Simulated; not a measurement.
# How many bands does the GW gap of Ag2S (P2_1/c) need?, part 2 of 2

Aim: see how the G0W0 gap of Ag2S (P2_1/c) on LDA moves with empty bands and screening cutoff, and what each rung costs.

G0W0 on LDA, plane waves, PAW. Known limits of the many-body steps: not at the basis limit; d shell near the gap, gap tends to lie low; no spin-orbit coupling; coarse k mesh.

So far. Step 4 (1045 empty bands, screening to 160 eV): Against the run with 4×2×2 mesh, 485 empty bands, screening to 96 eV, the gap moves by +0.005 eV.

In doubt: one-shot GW on d or f shells is unsure (steps 2, 3, 4, 5, 6), so the values of those runs are not to be relied on.

**5. Changing the frequency model: 4×2×2 mesh, 1045 empty bands, screening to 160 eV, plasmon pole**

A plasmon pole stands in for the full frequency dependence of the screening; this run shows what that costs in accuracy.

input.yaml

```yaml
crystal:
  lattice:
    - [4.231, 0.0, 0.0]
    - [0.0, 6.93, 0.0]
    - [-2.9302236439, 0.0, 7.7552644279]
  atoms:
    - { symbol: Ag, position: [0.4562, 0.9831, 0.6925] }
    - { symbol: Ag, position: [0.5438, 0.4831, 0.8075] }
    - { symbol: Ag, position: [0.5438, 0.0169, 0.3075] }
    - { symbol: Ag, position: [0.4562, 0.5169, 0.1925] }
    - { symbol: Ag, position: [0.8535, 0.6787, 0.5638] }
    - { symbol: Ag, position: [0.1465, 0.1787, 0.9362] }
    - { symbol: Ag, position: [0.1465, 0.3213, 0.4362] }
    - { symbol: Ag, position: [0.8535, 0.8213, 0.0638] }
    - { symbol: S, position: [0.2388, 0.762, 0.8694] }
    - { symbol: S, position: [0.7612, 0.262, 0.6306] }
    - { symbol: S, position: [0.7612, 0.238, 0.1306] }
    - { symbol: S, position: [0.2388, 0.738, 0.3694] }
kpoints:
  mp_grid: { grid: [4, 2, 2] }
hamiltonian:
  xc: lda
scf:
  occupations: { method: fixed }
gw:
  n_empty_bands: 1045
  ecut_chi: 160.0
  qp_bands: [v4, c4]
  qp_kpoints: band_edges
  screening: { model: godby_needs }
```

On the command line:

```console
dft run input.yaml --threads 3 --pin off --max-ram 92160MiB --backend cuda --events-out ev --progress --plain --runs-dir out --devices 1 --max-vram 13GiB
```

Numbers of over 12 decimals in the logs are rounded to 6 here.

What it wrote:

```text
GPUs: using 1 of 1 available (devices: 1).
[...]
GPU FFT provider: cuFFT
GPU libraries: cuBLAS 13.8.2, cuFFT 12.4.0, cuSOLVER 12.3.4
Crystal: 12 atoms, lattice volume = 227.391 Å³
Basis set: ecut = 420 eV, 4439 PW (Γ)
Bands: 106, of which v1, the nominal top of the filled ones, is band 88 counted from 1 (87 counted from 0)
Symmetry: 4 space group operations
[...]
k-points: 12 of 16
[...]
0    92     14.5540   -12.4678    -4.1764   -17.0565  0.8064    14.9675    14.9663  root
[...]
11    89     13.9360   -10.7578    -4.0249   -15.0906  0.8081    14.2443    14.2438  root
    11    90     13.9360   -10.7578    -4.0249   -15.0906  0.8081    14.2443    14.2438  root
    11    91     14.5671   -11.2588    -4.0167   -15.5822  0.8067    14.8743    14.8738  root
    11    92     14.5671   -11.2588    -4.0167   -15.5822  0.8067    14.8743    14.8738  root
[key lines of the parts left out:]
SCF converged after 8 iterations
Free energy (F): -63142.710619 eV
Fermi energy:    11.702115 eV
```

The job ended after 2.6 min (1 × NVIDIA H100 80GB HBM3 (shared by 6 runs) with 3 threads of AMD EPYC 7R13 (Zen 3), shared host; peak memory 5.2 GiB; 5 min of CPU time).

This step gave:

| Property | Result |
| --- | --- |
| bands summed | 1133 |
| plasmon-pole fit frequency | 32.67 eV |
| RPA ε∞ on this mesh (eigenvalues) | 15.78, 16.85, 23.84 |
| plane waves in the screening matrix | 1043 |
| G0W0 gap on the mesh | 1.004 eV |
| k of the valence top | 0, 0, 0 |
| k of the conduction bottom | 0, 0, 0 |
| starting gap on the mesh | 0.5986 eV |
| least direct G0W0 gap on the computed points | 1.004 eV |

Against the run with 4×2×2 mesh, 1045 empty bands, screening to 160 eV, the gap moves by +0.03 eV.

**6. Changing the files and raising the bands: 4×2×2 mesh, 1548 empty bands, screening to 208 eV, hard PAW files**

Other atomic data (hard PAW) test the pseudisation: the cutoff goes from 420 to 510 eV, with the same valence electrons. Bands and screening cutoff change too, so the step is no clean test of the files.

input.yaml, as its differences from that of step 5:

```diff
@@ -22,2 +22,3 @@
   xc: lda
+  pseudopotentials: { kind: paw, source: dft }
 scf:
@@ -25,6 +26,6 @@
 gw:
-  n_empty_bands: 1045
-  ecut_chi: 160.0
+  n_empty_bands: 1548
+  ecut_chi: 208.0
   qp_bands: [v4, c4]
   qp_kpoints: band_edges
-  screening: { model: godby_needs }
+  screening: { model: contour_deformation }
```

What it wrote:

```text
GPUs: using 1 of 1 available (devices: 1).
[...]
GPU FFT provider: cuFFT
GPU libraries: cuBLAS 13.8.2, cuFFT 12.4.0, cuSOLVER 12.3.4
Crystal: 12 atoms, lattice volume = 227.391 Å³
Basis set: ecut = 510 eV, 5955 PW (Γ)
Bands: 106, of which v1, the nominal top of the filled ones, is band 88 counted from 1 (87 counted from 0)
Symmetry: 4 space group operations
[...]
k-points: 12 of 16
[...]
0    92     15.6196   -12.4520    -4.3034   -17.0411  0.7507    15.9084    15.9051  root
[...]
11    89     15.0005   -10.7417    -4.1096   -15.0756  0.7553    15.2268    15.2248  root
    11    90     15.0005   -10.7417    -4.1096   -15.0756  0.7553    15.2268    15.2248  root
    11    91     15.6314   -11.2431    -4.1121   -15.5672  0.7523    15.8442    15.8434  root
    11    92     15.6314   -11.2431    -4.1121   -15.5672  0.7523    15.8442    15.8434  root
[key lines of the parts left out:]
SCF converged after 9 iterations
Free energy (F): -63240.947649 eV
Fermi energy:    12.765033 eV
```

Elapsed: 3 min, on 1 × NVIDIA H100 80GB HBM3 (shared by 6 runs) with 3 threads; peak memory 7.9 GiB.

Numbers from this step:

```
bands summed                                 : 1636
RPA ε∞ on this mesh (eigenvalues)            : 15.74, 16.81, 23.75
plane waves in the screening matrix          : 1531
G0W0 gap on the mesh                         : 0.9798 eV
k of the valence top                         : 0, 0, 0
k of the conduction bottom                   : 0, 0, 0
starting gap on the mesh                     : 0.6000 eV
least direct G0W0 gap on the computed points : 0.9798 eV
```

Against the run with 4×2×2 mesh, 1045 empty bands, screening to 160 eV, the gap moves by +0.001 eV.

**7. The runs together**

Times are wall times on 1 × NVIDIA H100 80GB HBM3 (shared by 6 runs) with 3 threads of AMD EPYC 7R13 (Zen 3), shared host, good to a factor of about two.

| mesh | files | frequency | bands summed | cutoff (eV) | start (eV) | G0W0 (eV) | time | host memory (GiB) |
| --- | --- | --- | --- | --- | --- | --- | --- | --- |
| 4×2×2 | default PAW | contour deformation | 259 | 48 | 0.599 | 0.957 | 18 s | 1.5 |
| 4×2×2 | default PAW | contour deformation | 573 | 96 | 0.599 | 0.974 | 27 s | 2.2 |
| 4×2×2 | default PAW | contour deformation | 1133 | 160 | 0.599 | 0.978 | 2.6 min | 4.4 |
| 4×2×2 | default PAW | plasmon pole | 1133 | 160 | 0.599 | 1.004 | 2.6 min | 5.2 |
| 4×2×2 | hard PAW | contour deformation | 1636 | 208 | 0.600 | 0.980 | 3 min | 7.9 |

How the two edges are built up, in eV (the quasiparticle level is the starting level plus Σx plus Σc less Vxc):

| run | edge | start | Σx | Σc | Vxc | Z | QP |
| --- | --- | --- | --- | --- | --- | --- | --- |
| 259 bands | valence top | 11.70 | -25.46 | 3.18 | -22.56 | 0.74 | 11.99 |
| 259 bands | conduction bottom | 12.30 | -20.40 | -1.18 | -22.22 | 0.75 | 12.94 |
| 573 bands | valence top | 11.70 | -25.46 | 2.84 | -22.56 | 0.73 | 11.65 |
| 573 bands | conduction bottom | 12.30 | -20.40 | -1.49 | -22.22 | 0.74 | 12.63 |
| 1133 bands | valence top | 11.70 | -25.46 | 2.65 | -22.56 | 0.73 | 11.46 |
| 1133 bands | conduction bottom | 12.30 | -20.40 | -1.68 | -22.22 | 0.74 | 12.44 |

**8. Summary of results**

```
259 bands, 48 eV                    : 0.957 eV
573 bands, 96 eV                    : 0.974 eV
1133 bands, 160 eV                  : 0.978 eV
estimated limit in bands and cutoff : 0.98 eV
mesh and start                      : 4×2×2, LDA
```

A line in one over the bands through the two highest rungs gives 0.98 eV, +0.005 eV from the top rung; the pair below gives 0.99 eV, so the series converges faster than that law. The rungs stand 0.03 eV (259 bands), 0.01 eV (573 bands) and 0.00 eV (1133 bands) from it. From 259 to 1133 bands the gap moves by +0.02 eV while the time grows 8.7-fold. Σc changes by −0.52 eV at the valence top and −0.50 eV at the conduction bottom, so the levels themselves move more than the gap between them. The plasmon-pole model gives +0.03 eV against contour deformation, 7 % of the correction, and saved no time in this program. With hard PAW files and 1636 bands the gap is 0.98 eV; the line for the default PAW files gives 0.98 eV at that count, a difference of −0.0002 eV that holds the line's own error too. The cheapest rung within 0.1 eV of this estimate is that with 259 bands (18 s). The 4×2×2 mesh is coarse for this cell (its supercell is 14 Å along the shortest edge). The RPA ε∞ on it, from the LDA start, is 15.78, 16.85 and 23.84; such meshes misread the long-range screening, most where the gap is narrow. A d shell, filled or nearly so, lies near the gap. One-shot GW converges very slowly in bands there, not always from below, and on a semilocal start the gap tends to come out low; starts rich in exact exchange can overshoot instead. The many-body steps are scalar-relativistic: spin-orbit coupling is not in them.

[Paths, hosts, dates, memory and timing lines, banners, echoed tables and standing remarks are left out of the program output.]

[Logs are printed without paths, hosts, clocks, repeated set-up lines and the standing remarks that a program may print on its own settings, such as how far it seeks lower states.]

[Runs of the session that timed out or met a known fault of the program may be left out.]

[Cells called generated may have been cut or substituted from an entry of the Crystallography Open Database or the Materials Project.]

[Hosts, paths, dates, database ids (printed as entryN), source tags and the programs' standing remarks are cut or masked in the printed files.]
